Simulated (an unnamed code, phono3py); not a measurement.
# TePb: kappa at 300 K against mesh points along each axis, fitted and tested on a withheld row

System: TePb, 1 Te and 1 Pb in the cell, space group Fm-3m. Cell as run: a = 4.511, b = 4.511, c = 4.511 Å, angles 60.0, 60.0, 60.0°, 2 atoms. From the study “TePb (Fm-3m): thermal conductivity with phono3py”.

Method: DFT LDA, scalar-relativistic, plane waves, PAW (phono3py 4.10.0). The last step of the mesh series (25 to 31) moves κ at 300 K by +1.2 %, while the coarsest mesh gives 26 % of the densest value. A measured thermal conductivity near room temperature is 2.4 W/m/K (arxiv:2001.07070); the calculated 4.53 W/m/K differs by +89 %. The relaxed cell is 4 % smaller in volume than the database cell, which stiffens most phonons and usually raises κ; no run here tested that. Four-phonon, defect and boundary scattering, which are left out, would lower the calculated value; thermal expansion is left out too.

Results; the value marked ? is withheld:

| mesh points along each axis | kappa at 300 K (W/m/K) |
| --- | --- |
| 3 | 1.048 |
| 5 | 2.123 |
| 9 | 3.441 |
| 11 | 3.595 |
| 15 | 3.749 |
| 19 | 3.855 |
| 25 | ? |
| 31 | 4.007 |

Q: What kappa at 300 K should the row at mesh points along each axis = 25 hold? Fit a suitable law to the other rows.

**Law.** Long-wave acoustic modes are sampled better as the mesh grows, and once it is fine enough the error, of either sign, shrinks roughly as 1/N, with N the points along one axis; the coarsest meshes are left out. In symbols, κ = c0 + c1 (10/N), with kappa at 300 K in W/m/K.

**Fit.** Least squares on 5 rows: the means are 0.707152 for 10/N and 3.7294 for the value; the sums about the means are Sxx = 0.386188 and Sxy = -0.273902. So c1 = Sxy/Sxx = -0.70925 and c0 = 3.7294 − c1 × 0.707152 = 4.23095.

| mesh points along each axis | 10/N | computed | fit | computed − fit |
| --- | --- | --- | --- | --- |
| 9 | 1.1111 | 3.441 | 3.4429 | -0.0019 |
| 11 | 0.90909 | 3.595 | 3.5862 | 0.0088 |
| 15 | 0.66667 | 3.749 | 3.7581 | -0.0091 |
| 19 | 0.52632 | 3.855 | 3.8577 | -0.0027 |
| 31 | 0.32258 | 4.007 | 4.0022 | 0.0048 |

The intercept, 4.23 W/(m K), estimates κ on an infinitely fine mesh; it is a rough extrapolation, since κ also wobbles from mesh to mesh.

**Prediction.** At mesh points along each axis = 25, 10/N = 0.4, so the law predicts 3.9472 W/m/K. The computed value is 3.961 W/m/K, 0.0137 above the prediction (0.3 % of it). The row lies between fitted rows, so this is an interpolation. The miss is 2.2 times the rms residual of the fit, 0.0062.

Measured cost of this study's runs, whether or not they are used above (LDA, TePb):

| program | run | atoms | k-mesh | cutoff | q-mesh | supercell | third-order supercell | dense mesh | hardware | wall time |
| --- | --- | --- | --- | --- | --- | --- | --- | --- | --- | --- |
| unnamed code | SCF | 2 | 6×6×6 | 420 eV | – | – | – | – | 16 threads of Arm Neoverse V2, shared host | 0.4 s |
| unnamed code | cell relaxation | 2 | 8×8×8 | 420 eV | – | – | – | – | 16 threads of Arm Neoverse V2, shared host | 1.6 s |
| unnamed code | cell relaxation | 2 | 10×10×10 | 420 eV | – | – | – | – | 16 threads of Arm Neoverse V2, shared host | 1.5 s |
| unnamed code | cell relaxation | 2 | 12×12×12 | 420 eV | – | – | – | – | 16 threads of Arm Neoverse V2, shared host | 2.1 s |
| unnamed code | finite-displacement phonons and thermal conductivity | 2 in the unit cell | 6×6×6 | 420 eV | 6×6×6 | – | 3×3×3 | 17×17×17 | 16 threads of Arm Neoverse V2, shared host | 39 min |
| phono3py | three-phonon scattering from given force constants | 2 in the unit cell | – | – | – | 6×6×6 | 3×3×3 | 17×17×17 | 16 threads of Arm Neoverse V2, overloaded host | 13 s |
| phono3py | three-phonon scattering from given force constants | 2 in the unit cell | – | – | – | 6×6×6 | 3×3×3 | 17×17×17 | 16 threads of Arm Neoverse V2, shared host | 8.9 s |
| phono3py | three-phonon scattering from given force constants | 2 in the unit cell | – | – | – | 6×6×6 | 3×3×3 | 11×11×11 | 16 threads of Arm Neoverse V2, shared host | 4.4 s |
| phono3py | three-phonon scattering from given force constants | 2 in the unit cell | – | – | – | 6×6×6 | 3×3×3 | 15×15×15 | 16 threads of Arm Neoverse V2, shared host | 6.3 s |
| phono3py | three-phonon scattering from given force constants | 2 in the unit cell | – | – | – | 6×6×6 | 3×3×3 | 19×19×19 | 16 threads of Arm Neoverse V2, shared host | 18 s |
| phono3py | three-phonon scattering from given force constants | 2 in the unit cell | – | – | – | 6×6×6 | 3×3×3 | 25×25×25 | 16 threads of Arm Neoverse V2, shared host | 63 s |
| phono3py | three-phonon scattering from given force constants | 2 in the unit cell | – | – | – | 6×6×6 | 3×3×3 | 31×31×31 | 16 threads of Arm Neoverse V2, shared host | 3.7 min |

[Hosts, paths, dates, database ids (printed as entryN), source tags and the programs' standing remarks are cut or masked in the printed files.]

[A step with changed settings may run another functional than the one named; its input shows which.]
